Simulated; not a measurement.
# V_N in GaN (F-43m), charge +1

One charge state (+1) of a vacancy in GaN (F-43m), run in a cell of 36 host atoms with 1 N taken out.

Program: an electronic-structure code. Level of theory: plane-wave PAW DFT, r2SCAN; relaxation and single points of a defect supercell at fixed charge in a uniform background. Results are calculated unless marked as measured.

### Step 1. Set-up

The cell holds 35 atoms: 18 Ga and 17 N. Its edges and angles: a = 6.361 Å, b = 9.542 Å, c = 9.542 Å, α = 60.0°, β = 60.0°, γ = 60.0°. It derives from GaN (space group F-43m). Nearest the centre at fractional (0.625, 0.417, 0.417): Ga28 at 1.95 Å, Ga32 at 1.95 Å, Ga9 at 1.95 Å, Ga27 at 1.95 Å, N33 at 3.18 Å, N29 at 3.18 Å, N10 at 3.18 Å, N8 at 3.18 Å. The cell carries charge +1.

As a file:

```xyz
35
Lattice="0.0000 4.4982 4.4982 6.7473 0.0000 6.7473 6.7473 6.7473 0.0000" Properties=species:S:1:pos:R:3 pbc="T T T"
Ga    0.0000    0.0000    0.0000
N     1.1245    1.1245    1.1245
Ga    2.2491    2.2491    0.0000
N     3.3736    3.3736    1.1245
Ga    4.4982    4.4982    0.0000
N     5.6227    5.6227    1.1245
Ga    2.2491    0.0000    2.2491
N     3.3736    1.1245    3.3736
Ga    4.4982    2.2491    2.2491
N     5.6227    3.3736    3.3736
Ga    6.7473    4.4982    2.2491
N     7.8718    5.6227    3.3736
Ga    4.4982    0.0000    4.4982
N     5.6227    1.1245    5.6227
Ga    6.7473    2.2491    4.4982
N     7.8718    3.3736    5.6227
Ga    8.9964    4.4982    4.4982
N    10.1209    5.6227    5.6227
Ga    0.0000    2.2491    2.2491
N     1.1245    3.3736    3.3736
Ga    2.2491    4.4982    2.2491
N     3.3736    5.6227    3.3736
Ga    4.4982    6.7473    2.2491
N     5.6227    7.8718    3.3736
Ga    2.2491    2.2491    4.4982
N     3.3736    3.3736    5.6227
Ga    4.4982    4.4982    4.4982
Ga    6.7473    6.7473    4.4982
N     7.8718    7.8718    5.6227
Ga    4.4982    2.2491    6.7473
N     5.6227    3.3736    7.8718
Ga    6.7473    4.4982    6.7473
N     7.8718    5.6227    7.8718
Ga    8.9964    6.7473    6.7473
N    10.1209    7.8718    7.8718
```

Screening for the image-charge correction: ε∞ = 6.00, ε0 = 10.56, computed on the host (DFPT, PBEsol, on the r2SCAN cell), and a cell off the functional's own equilibrium shifts the ionic part.

The cell's shortest repeat is 6.4 Å.

### Step 2. Relaxing the atoms, r2SCAN

Each atom starts 0.05 Å or so off its site in a random direction: a symmetric start keeps its symmetry, and would miss off-centre moves and Jahn–Teller distortions. Forces are taken at one point at (¼, ¼, ¼). The cell holds 1 electron fewer than the neutral one, with a uniform background that keeps it neutral on the whole.

File qp1.relax/input.yaml:

```yaml
crystal:
  lattice:
    - [0.0, 4.49819389, 4.49819389]
    - [6.74729083, 0.0, 6.74729083]
    - [6.74729083, 6.74729083, 0.0]
  atoms:
    - { symbol: Ga, position: [0.0, 0.0, 0.0] }
    - { symbol: "N", position: [0.125, 0.08333333, 0.08333333] }
    - { symbol: Ga, position: [0.0, 0.0, 0.33333333] }
    - { symbol: "N", position: [0.125, 0.08333333, 0.41666667] }
    - { symbol: Ga, position: [0.0, 0.0, 0.66666667] }
    - { symbol: "N", position: [0.125, 0.08333333, 0.75] }
    - { symbol: Ga, position: [0.0, 0.33333333, 0.0] }
    - { symbol: "N", position: [0.125, 0.41666667, 0.08333333] }
    - { symbol: Ga, position: [0.0, 0.33333333, 0.33333333] }
    - { symbol: "N", position: [0.125, 0.41666667, 0.41666667] }
    - { symbol: Ga, position: [0.0, 0.33333333, 0.66666667] }
    - { symbol: "N", position: [0.125, 0.41666667, 0.75] }
    - { symbol: Ga, position: [0.0, 0.66666667, 0.0] }
    - { symbol: "N", position: [0.125, 0.75, 0.08333333] }
    - { symbol: Ga, position: [0.0, 0.66666667, 0.33333333] }
    - { symbol: "N", position: [0.125, 0.75, 0.41666667] }
    - { symbol: Ga, position: [0.0, 0.66666667, 0.66666667] }
    - { symbol: "N", position: [0.125, 0.75, 0.75] }
    - { symbol: Ga, position: [0.5, 0.0, 0.0] }
    - { symbol: "N", position: [0.625, 0.08333333, 0.08333333] }
    - { symbol: Ga, position: [0.5, 0.0, 0.33333333] }
    - { symbol: "N", position: [0.625, 0.08333333, 0.41666667] }
    - { symbol: Ga, position: [0.5, 0.0, 0.66666667] }
    - { symbol: "N", position: [0.625, 0.08333333, 0.75] }
    - { symbol: Ga, position: [0.5, 0.33333333, 0.0] }
    - { symbol: "N", position: [0.625, 0.41666667, 0.08333333] }
    - { symbol: Ga, position: [0.5, 0.33333333, 0.33333333] }
    - { symbol: Ga, position: [0.5, 0.33333333, 0.66666667] }
    - { symbol: "N", position: [0.625, 0.41666667, 0.75] }
    - { symbol: Ga, position: [0.5, 0.66666667, 0.0] }
    - { symbol: "N", position: [0.625, 0.75, 0.08333333] }
    - { symbol: Ga, position: [0.5, 0.66666667, 0.33333333] }
    - { symbol: "N", position: [0.625, 0.75, 0.41666667] }
    - { symbol: Ga, position: [0.5, 0.66666667, 0.66666667] }
    - { symbol: "N", position: [0.625, 0.75, 0.75] }
  host:
    repeats: [2, 3, 3]
    atoms:
      - { symbol: Ga, position: [0.0, 0.0, 0.0] }
      - { symbol: "N", position: [0.25, 0.25, 0.25] }
total_charge: 1
basis:
  ecutwfc: 500
  xc_grid: 2
hamiltonian:
  xc: r2scan
  pseudopotentials: { kind: paw, paw: { folder: soft_1 } }
kpoints:
  mp_grid: { grid: [1, 1, 1], shift: [0.25, 0.25, 0.25] }
scf:
  occupations: { method: fixed }
  max_iter: 100
output:
  forces: true
  charged_corrections:
    epsilon: 6.0
    static_epsilon: 10.56
    defect_position: [0.625, 0.416667, 0.416667]
relax:
  f_tol: 0.02
  max_steps: 80
  random_displacement: { amplitude: 0.05, seed: 2853 }
checkpoint:
  write: "../qp1.relax.run"
  compress: false
  write_wavefunctions: true
  write_every: 100000
```

Command:

```console
> dft run input.yaml --threads 4 --pin off --max-ram 7536MiB --backend cpu --events-out ev --progress --plain --runs-dir out
```

Numbers of over 12 decimals in the logs are rounded to 6 here.

Log:

```text
[... repeated set-up lines and file paths are left out, and long positions are rounded to six places ...]
Engine: dft, aarch64-unknown-linux-gnu
Pseudopotentials: kind: paw
Pseudopotential: Ga, paw, valence charge 13, recommended cutoff 500 eV (meta_gga), soft_1/Ga.paw
Pseudopotential: N, paw, valence charge 5, recommended cutoff 500 eV (meta_gga), soft_1/N.paw
Functional definition: r2SCAN
  parameter k0 = 0.174
  parameter k1 = 0.065
  parameter a1 = 4.9479
  exchange = r2scan_x(k0 = k0, k1 = k1, a1 = a1)
  correlation = r2scan_c
Crystal: 35 atoms, lattice volume = 409.569 Å³
Basis set: ecut = 500 eV, 10411 PW (Γ), exchange–correlation on 96×144×144 points (8 copies of the dense FFT grid, shifted against one another)
Bands: 194, of which v1, the nominal top of the filled ones, is band 159 counted from 1 (158 counted from 0)
Symmetry: 1 space group operations
k-points: 1
Non-local potential: Ga, projectors of the file, l = 0: 2, l = 1: 2, l = 2: 3, l = 3: 1
Non-local potential: N, projectors of the file, l = 0: 2, l = 1: 2, l = 2: 1
PAW form: soft (Blöchl's): semilocal exchange-correlation on the pseudo side does not see the compensation charge
PAW frozen core: Ga, regenerated for the run's functional (the file was generated under x = pbe(κ = 0.804, μ = 0.219515), c = pbe(β = 0.066725))
PAW frozen core: N, regenerated for the run's functional (the file was generated under x = pbe(κ = 0.804, μ = 0.219515), c = pbe(β = 0.066725))
PAW one-centre angular grid: Ga, 590 points (default); XC on 160 Gauss nodes
PAW one-centre angular grid: N, 302 points (default); XC on 160 Gauss nodes
Initial density: superposition of atomic densities (chi_scale 0.1, normalization cell, long waves kept (reshape's long-wave potential 0.23 eV rms))
Initial wavefunctions: pseudopotential atomic-orbital guess
Functional: x = r2scan, c = r2scan; τ floored in thin density (d = 2e-4 eV/Å³)
SCF iter   1: F=—  HF=-74806.881079 eV  |F-HF|=—  |Δ(HF+E_count)|=         —  Δρ=1.22e-1  dr2=4.57e1  dr2_τ=4.78e0  ethr=3.10e-3  ⟨swp⟩=4.0  Hψ=503  notcnv=0  defer=31
preconditioner: auto → Resta (q_TF=auto, 2.616 Å⁻¹)  ε∞=4.3  [insulator: Δε(μ)=3.445 eV  Ē_g=17.894 eV  n_scr=120 (ndim 8)  ℏωp=32.7 eV  f_vac=0.000  ε∞_Penn≈4.3]
SCF iter   2: F=—  HF=-74796.544259 eV  |F-HF|=—  |Δ(HF+E_count)|=    1.03e1  Δρ=5.30e-2  dr2=6.20e0  dr2_τ=6.62e-1  ethr=3.10e-3  ⟨swp⟩=3.0  Hψ=377  notcnv=0  defer=31
SCF iter   3: F=—  HF=-74796.840271 eV  |F-HF|=—  |Δ(HF+E_count)|=   2.96e-1  Δρ=1.82e-2  dr2=1.03e0  dr2_τ=7.05e-2  ethr=1.95e-3  ⟨swp⟩=2.0  Hψ=166  notcnv=0  defer=32
SCF iter   4: F=—  HF=-74796.759962 eV  |F-HF|=—  |Δ(HF+E_count)|=   8.03e-2  Δρ=4.17e-3  dr2=4.52e-2  dr2_τ=2.01e-3  ethr=3.25e-4  ⟨swp⟩=3.0  Hψ=324  notcnv=0  defer=33
SCF iter   5: F=—  HF=-74796.790983 eV  |F-HF|=—  |Δ(HF+E_count)|=   3.10e-2  Δρ=2.15e-3  dr2=1.97e-2  dr2_τ=2.94e-3  ethr=1.42e-5  ⟨swp⟩=3.0  Hψ=325  notcnv=0  defer=33
SCF iter   6: F=—  HF=-74796.786168 eV  |F-HF|=—  |Δ(HF+E_count)|=   4.81e-3  Δρ=3.21e-4  dr2=3.80e-4  dr2_τ=1.60e-5  ethr=6.19e-6  ⟨swp⟩=2.0  Hψ=318  notcnv=0  defer=33
SCF iter   7: F=—  HF=-74796.786547 eV  |F-HF|=—  |Δ(HF+E_count)|=   3.79e-4  Δρ=1.38e-4  dr2=5.87e-5  dr2_τ=5.09e-6  ethr=1.20e-7  ⟨swp⟩=2.0  Hψ=353  notcnv=0  defer=32
SCF iter   8: F=—  HF=-74796.786561 eV  |F-HF|=—  |Δ(HF+E_count)|=   1.41e-5  Δρ=5.56e-5  dr2=8.52e-6  dr2_τ=7.45e-7  ethr=3.14e-9  ⟨swp⟩=5.0  Hψ=679  notcnv=0
SCF iter   9: F=-74796.786558 eV  HF=-74796.786558 eV  |F-HF|=1.31e-7  |Δ(HF+E_count)|=   3.02e-6  Δρ=1.84e-5  dr2=1.24e-6  dr2_τ=4.71e-8  ethr=2.68e-9  ⟨swp⟩=4.0  Hψ=611  notcnv=0
SCF 1 converged in 9 iterations: F = -74796.786558 eV  dr2 = 1.24e-6
  greatest PAW one-centre occupation: 0.994 electrons in one spin orbital (limit 2), on the Ga atom at site 0 (counted from 0), in its partial waves of l = 2
relax step   1: F+E_penalty+E_count = -74796.78655764 eV  Δ(F+E_penalty+E_count) = +0.000e0 eV  max|allowed force component| = 1.567e0 eV/Å  Δτ_max = 0.0000 Å  (9 SCF iters, dr2 threshold 1.00e-5 eV, accepted)
[... the SCF cycles and remarks between the steps are left out from here to the last step ...]
relax step   2: F+E_penalty+E_count = -74797.38272147 eV  Δ(F+E_penalty+E_count) = -5.962e-1 eV  max|allowed force component| = 8.373e-1 eV/Å  Δτ_max = 0.0559 Å  (6 SCF iters, dr2 threshold 1.00e-4 eV, accepted)
relax step   3: F+E_penalty+E_count = -74797.62078388 eV  Δ(F+E_penalty+E_count) = -2.381e-1 eV  max|allowed force component| = 8.720e-2 eV/Å  Δτ_max = 0.0368 Å  (6 SCF iters, dr2 threshold 4.38e-5 eV, accepted)
relax step   4: F+E_penalty+E_count = -74797.62223385 eV  Δ(F+E_penalty+E_count) = -1.450e-3 eV  max|allowed force component| = 5.941e-2 eV/Å  Δτ_max = 0.0407 Å  (7 SCF iters, dr2 threshold 4.75e-7 eV, accepted)
relax step   5: F+E_penalty+E_count = -74797.62263744 eV  Δ(F+E_penalty+E_count) = -4.036e-4 eV  max|allowed force component| = 5.674e-2 eV/Å  Δτ_max = 0.0173 Å  (8 SCF iters, accepted)
relax step   6: F+E_penalty+E_count = -74797.62398887 eV  Δ(F+E_penalty+E_count) = -1.351e-3 eV  max|allowed force component| = 4.438e-3 eV/Å  Δτ_max = 0.0078 Å  (5 SCF iters, dr2 threshold 1.49e-6 eV, accepted)
iter 1 solved again at ethr=3.42e-10 eV; its pass at ethr=3.10e-3 eV (dr2=1.09e-6 eV) is discarded
SCF iter   1: F=—  HF=-74797.623990 eV  |F-HF|=—  |Δ(HF+E_count)|=         —  Δρ=1.80e-5  dr2=1.09e-6  dr2_τ=4.70e-8  ethr=3.42e-10  ⟨swp⟩=1.0  Hψ=492  notcnv=0  defer=31
SCF iter   2: F=—  HF=-74797.623989 eV  |F-HF|=—  |Δ(HF+E_count)|=   1.63e-7  Δρ=9.50e-6  dr2=3.46e-7  dr2_τ=1.04e-8  ethr=3.42e-10  ⟨swp⟩=2.0  Hψ=321  notcnv=0  defer=31
SCF iter   3: F=—  HF=-74797.623989 eV  |F-HF|=—  |Δ(HF+E_count)|=   7.28e-8  Δρ=5.55e-6  dr2=1.21e-7  dr2_τ=2.73e-9  ethr=1.09e-10  ⟨swp⟩=2.0  Hψ=303  notcnv=0  defer=31
SCF iter   4: F=-74797.623989 eV  HF=-74797.623989 eV  |F-HF|=3.20e-10  |Δ(HF+E_count)|=   6.45e-8  Δρ=1.00e-6  dr2=2.70e-9  dr2_τ=1.68e-10  ethr=3.14e-11  ⟨swp⟩=4.0  Hψ=519  notcnv=0
SCF 7 converged in 4 iterations: F = -74797.623989 eV  dr2 = 2.70e-9
relax step   7: F+E_penalty+E_count = -74797.62398948 eV  Δ(F+E_penalty+E_count) = -6.077e-7 eV  max|allowed force component| = 4.567e-3 eV/Å  Δτ_max = 0.0000 Å  (4 SCF iters, accepted)
NSCF: frozen V_eff on 1 k-points
the band table was solved once a step of the walk had ended and its energy, with any forces and stress, was formed, with the checks that follow a solve (800 applications of the Hamiltonian). They found nothing against the state; [...]
iter 1 solved again at ethr=1.00e-12 eV; its pass at ethr=3.10e-3 eV (dr2=2.70e-9 eV) is discarded
SCF iter   1: F=—  HF=-74797.623989 eV  |F-HF|=—  |Δ(HF+E_count)|=         —  Δρ=9.99e-7  dr2=2.70e-9  dr2_τ=1.68e-10  ethr=1.00e-12  ⟨swp⟩=2.0  Hψ=610  notcnv=0
SCF iter   2: F=-74797.623989 eV  HF=-74797.623989 eV  |F-HF|=4.66e-10  |Δ(HF+E_count)|=  4.66e-10  Δρ=5.59e-7  dr2=8.99e-10  dr2_τ=3.09e-11  ethr=1.00e-12  ⟨swp⟩=3.0  Hψ=368  notcnv=0
SCF 8 converged in 2 iterations: F = -74797.623989 eV  dr2 = 8.99e-10
NSCF: frozen V_eff on 1 k-points
the band table was solved once a step of the walk had ended and its energy, with any forces and stress, was formed, with the checks that follow a solve (609 applications of the Hamiltonian). They found nothing against the state; [...]
SCF converged after 2 iterations
Free energy (F): -74797.623989 eV
Harris-Foulkes:  -74797.623989 eV  (|F-HF|=4.66e-10)
Internal energy: -74797.623989 eV  (E = F + TS)
E sigma→0 (E₀):  -74797.623989 eV
Fermi energy:    9.049671 eV
--- Per-component energies (eV) ---
  E_band       = -355.837143
  E_kinetic    = 4179.189212
  E_local      = -25669.737523  (includes V_loc(G=0)·N_el)
  E_nonlocal   = -994.923315
  E_hartree    = 16260.407215
  E_xc         = -2013.321390
  E_vxc        = -2418.651261  (∫ρ·V_xc dr)
  E_paw        = -38408.027388  (= ΣΔE_a)
  E_vpaw       = -8104.373389  (= ΣTr[D̂ρ^β])
  E_aug_tail   = 0.000335  (compensation charges beyond the density's cutoff)
  E_vtau       = 131.844401  (kinetic-family band-sum trace: ∫τ·v_τ [+ j·A + Jᵃ·Aᵃ] dr)
  E_ewald      = -28138.953357
  E_core_change = -12.257778  (= ΣΔE_core)
  E_smearing   = -0.000000  (= −TS)
  E_closure    = 0.000000  (closes the sum)
  E_deformation_potential = 17.819327  (in the stress; not in F)
  Σ components = -74797.623989   (vs F -74797.623989, Δ=0.00e0)
--- Forces (eV/Å), atoms counted from 1 ---
  atom   1  Ga    -0.00222172     0.00072836     0.00083418
  atom   2  N      0.00105684     0.00074286    -0.00029491
  atom   3  Ga    -0.00050988    -0.00055810    -0.00026893
  atom   4  N      0.00060610     0.00271602     0.00164036
  atom   5  Ga    -0.00025442    -0.00128804     0.00120378
  atom   6  N      0.00041698    -0.00056880    -0.00092902
  atom   7  Ga     0.00012789    -0.00020115    -0.00187279
  atom   8  N     -0.00037670     0.00065924     0.00355096
  atom   9  Ga     0.00454359    -0.00180131    -0.00251971
  atom  10  N      0.00016067     0.00048402     0.00024333
  atom  11  Ga    -0.00019973    -0.00039218     0.00078741
  atom  12  N     -0.00134513    -0.00209200     0.00309031
  atom  13  Ga    -0.00091690     0.00135360    -0.00132998
  atom  14  N      0.00046640    -0.00032543    -0.00030454
  atom  15  Ga    -0.00085087     0.00232533     0.00016490
  atom  16  N     -0.00044995     0.00106867    -0.00255342
  atom  17  Ga    -0.00228821    -0.00153715    -0.00171919
  atom  18  N     -0.00114041     0.00313878     0.00269796
  atom  19  Ga    -0.00366585    -0.00111911    -0.00096552
  atom  20  N      0.00280711     0.00054631     0.00113979
  atom  21  Ga     0.00024511    -0.00124574    -0.00075065
  atom  22  N      0.00077392     0.00134754    -0.00049262
  atom  23  Ga    -0.00071535    -0.00073080     0.00039719
  atom  24  N      0.00115545    -0.00041340     0.00007137
  atom  25  Ga     0.00051993    -0.00161005    -0.00293913
  atom  26  N      0.00103136     0.00072208     0.00279718
  atom  27  Ga     0.00429145     0.00112260     0.00102799
  atom  28  Ga    -0.00029723    -0.00033252     0.00121780
  atom  29  N     -0.00079784    -0.00110208    -0.00033143
  atom  30  Ga    -0.00118758     0.00044331    -0.00168726
  atom  31  N      0.00170534     0.00013209     0.00000123
  atom  32  Ga    -0.00080120     0.00281419     0.00024885
  atom  33  N     -0.00134020    -0.00124818    -0.00196690
  atom  34  Ga    -0.00077708    -0.00182099    -0.00270881
  atom  35  N     -0.00069405     0.00184719     0.00155206
  max |Σ_I F_I| component: 3.81e-3 eV/Å
--- Charged-cell corrections in eV (Makov–Payne, q = +1.000 e, ε = 10.560) ---
  F (periodic)     = -74797.623989  (uncorrected; the corrections below are reported, never added to it)
  E_corr1          = +0.257460  (monopole, q²α_M/2εL)
  F Makov-Payne    = -74797.366529  (F + E_corr1; no measured alignment; for a localised charge, not one spread in a band: unchecked)
  no potential alignment in this run, which stands beside a crystal: run the host's input off dft write-host-input, and read the two finished runs by dft place-levels (neither reads a slab, a wire or a sheet, whose cell leaves a vacuum)
--- Band table (eV) ---
  k-point 0: bands = ["-7.3630", "-6.8063", "-6.7543", "-6.6909", [... 186 left out ...] "18.2800", "18.3064", "18.4432", "18.8501"]
--- Relaxed structure (7 steps of the walk, 7 accepted, 0 SCFs on fresh bases) ---
  F+E_penalty+E_count = -74797.62398948 eV   max|allowed force component| = 4.567e-3 eV/Å
  atoms:
    - { symbol: Ga, position: [-0.000825, 0.000697, -0.000607] }
    - { symbol: N, position: [0.124424, 0.084148, 0.082836] }
    - { symbol: Ga, position: [0.000660, 0.000768, 0.331662] }
    - { symbol: N, position: [0.119512, 0.086099, 0.417040] }
    - { symbol: Ga, position: [-0.000632, 2.1489288563781618e-5, 0.667222] }
    - { symbol: N, position: [0.123576, 0.084259, 0.749727] }
    - { symbol: Ga, position: [0.000680, 0.332975, -0.000547] }
    - { symbol: N, position: [0.119526, 0.418337, 0.084804] }
    - { symbol: Ga, position: [0.000386, 0.334132, 0.332827] }
    - { symbol: N, position: [0.121797, 0.418491, 0.417180] }
    - { symbol: Ga, position: [-0.002750, 0.332615, 0.668035] }
    - { symbol: N, position: [0.126338, 0.417609, 0.747276] }
    - { symbol: Ga, position: [-0.000635, 0.668522, -0.001275] }
    - { symbol: N, position: [0.123568, 0.751032, 0.082957] }
    - { symbol: Ga, position: [-0.002778, 0.669352, 0.331311] }
    - { symbol: N, position: [0.126338, 0.748578, 0.416311] }
    - { symbol: Ga, position: [-0.001838, 0.667737, 0.666436] }
    - { symbol: N, position: [0.122344, 0.751124, 0.749826] }
    - { symbol: Ga, position: [0.498088, 0.001541, 0.000237] }
    - { symbol: N, position: [0.623393, 0.084737, 0.083442] }
    - { symbol: Ga, position: [0.497347, 0.002924, 0.332222] }
    - { symbol: N, position: [0.626906, 0.084699, 0.416560] }
    - { symbol: Ga, position: [0.497671, -0.000396, 0.667074] }
    - { symbol: N, position: [0.624195, 0.084507, 0.748506] }
    - { symbol: Ga, position: [0.497382, 0.333524, 0.001603] }
    - { symbol: N, position: [0.626906, 0.417864, 0.083386] }
    - { symbol: Ga, position: [0.497376, 0.333155, 0.331841] }
    - { symbol: Ga, position: [0.496904, 0.331523, 0.670638] }
    - { symbol: N, position: [0.620507, 0.417553, 0.749131] }
    - { symbol: Ga, position: [0.497668, 0.668384, -0.001705] }
    - { symbol: N, position: [0.624192, 0.749804, 0.083205] }
    - { symbol: Ga, position: [0.496873, 0.671969, 0.330214] }
    - { symbol: N, position: [0.620497, 0.750450, 0.416250] }
    - { symbol: Ga, position: [0.495989, 0.667985, 0.666675] }
    - { symbol: N, position: [0.623943, 0.750283, 0.748976] }
```

It took 55 s on 4 threads of Arm Neoverse V1, shared host; peak memory 1 GiB; 3.5 min of CPU time.

Relaxation path:

```
step  energy less that of the first step (eV)  largest force component (eV/Å)
   1                                   0.0000                          1.5667
   2                                  -0.5962                          0.8373
   3                                  -0.8342                          0.0872
   4                                  -0.8357                          0.0594
   5                                  -0.8361                          0.0567
   6                                  -0.8374                          0.0044
   7                                  -0.8374                          0.0046
```

The atoms that moved most (Å, from the sites as typed, ahead of the random displacement, the mean shift of all atoms taken out):

```
atom      dx      dy      dz  length
Ga32   0.011  -0.025   0.023   0.036
Ga28   0.010   0.023  -0.025   0.035
 N22   0.004   0.018   0.019   0.026
 N26   0.004   0.019   0.018   0.026
Ga27  -0.015  -0.012  -0.012   0.023
  N4   0.017  -0.012  -0.005   0.021
  N8   0.017  -0.005  -0.012   0.021
 N16  -0.016   0.014  -0.002   0.021
```

The relaxed structure:

```xyz
35
Lattice="0.0000 4.4982 4.4982 6.7473 0.0000 6.7473 6.7473 6.7473 0.0000" Properties=species:S:1:pos:R:3 pbc="T T T"
Ga    0.0006   -0.0078    0.0010
N     1.1267    1.1186    1.1275
Ga    2.2430    2.2408    0.0082
N     3.3948    3.3515    1.1185
Ga    4.5021    4.4991   -0.0027
N     5.6271    5.6145    1.1244
Ga    2.2430   -0.0006    2.2497
N     3.3948    1.1099    3.3603
Ga    4.5002    2.2474    2.2562
N     5.6385    3.3627    3.3715
Ga    6.7517    4.4951    2.2319
N     7.8598    5.6104    3.3860
Ga    4.5021   -0.0115    4.5079
N     5.6272    1.1156    5.6233
Ga    6.7518    2.2230    4.5038
N     7.8598    3.3773    5.6192
Ga    9.0021    4.4884    4.4971
N    10.1273    5.6096    5.6184
Ga    0.0120    2.2421    2.2509
N     1.1348    3.3672    3.3759
Ga    2.2613    4.4788    2.2569
N     3.3821    5.6306    3.3914
Ga    4.4983    6.7396    2.2359
N     5.6206    7.8581    3.3779
Ga    2.2612    2.2481    4.4877
N     3.3821    3.3826    5.6394
Ga    4.4869    4.4763    4.4852
Ga    6.7619    6.7602    4.4721
N     7.8720    7.8458    5.6085
Ga    4.4983    2.2271    6.7484
N     5.6206    3.3691    7.8669
Ga    6.7620    4.4631    6.7690
N     7.8721    5.5997    7.8546
Ga    9.0053    6.7293    6.7381
N    10.1159    7.8602    7.8690
```

The largest force component ends at 0.0046 eV/Å, within the tolerance of 0.02 eV/Å. The energy fell by 0.84 eV, counted from the randomly displaced start.

Neighbours of the ideal centre at the end:

```
atom  distance (Å)
 Ga9         1.950
Ga27         1.974
Ga28         1.979
Ga32         1.989
  N4         3.150
  N8         3.156
 N22         3.162
 N29         3.162
 N12         3.163
 N24         3.168
 N26         3.168
 N33         3.169
 N16         3.170
 N10         3.172
 N31         3.180
```

[end of part 1 of 2]

[Logs are printed without paths, hosts, clocks, repeated set-up lines and the standing remarks that a program may print on its own settings, such as how far it seeks lower states.]

[Hosts, paths, dates, database ids (printed as entryN), source tags and the programs' standing remarks are cut or masked in the printed files.]

[A defect's name tells the site on which it was built; relaxed atoms can leave that site.]

[For some hosts the program warned that the k-mesh of the response run may be too coarse for force constants and the static dielectric constant; such warnings are not shown here.]
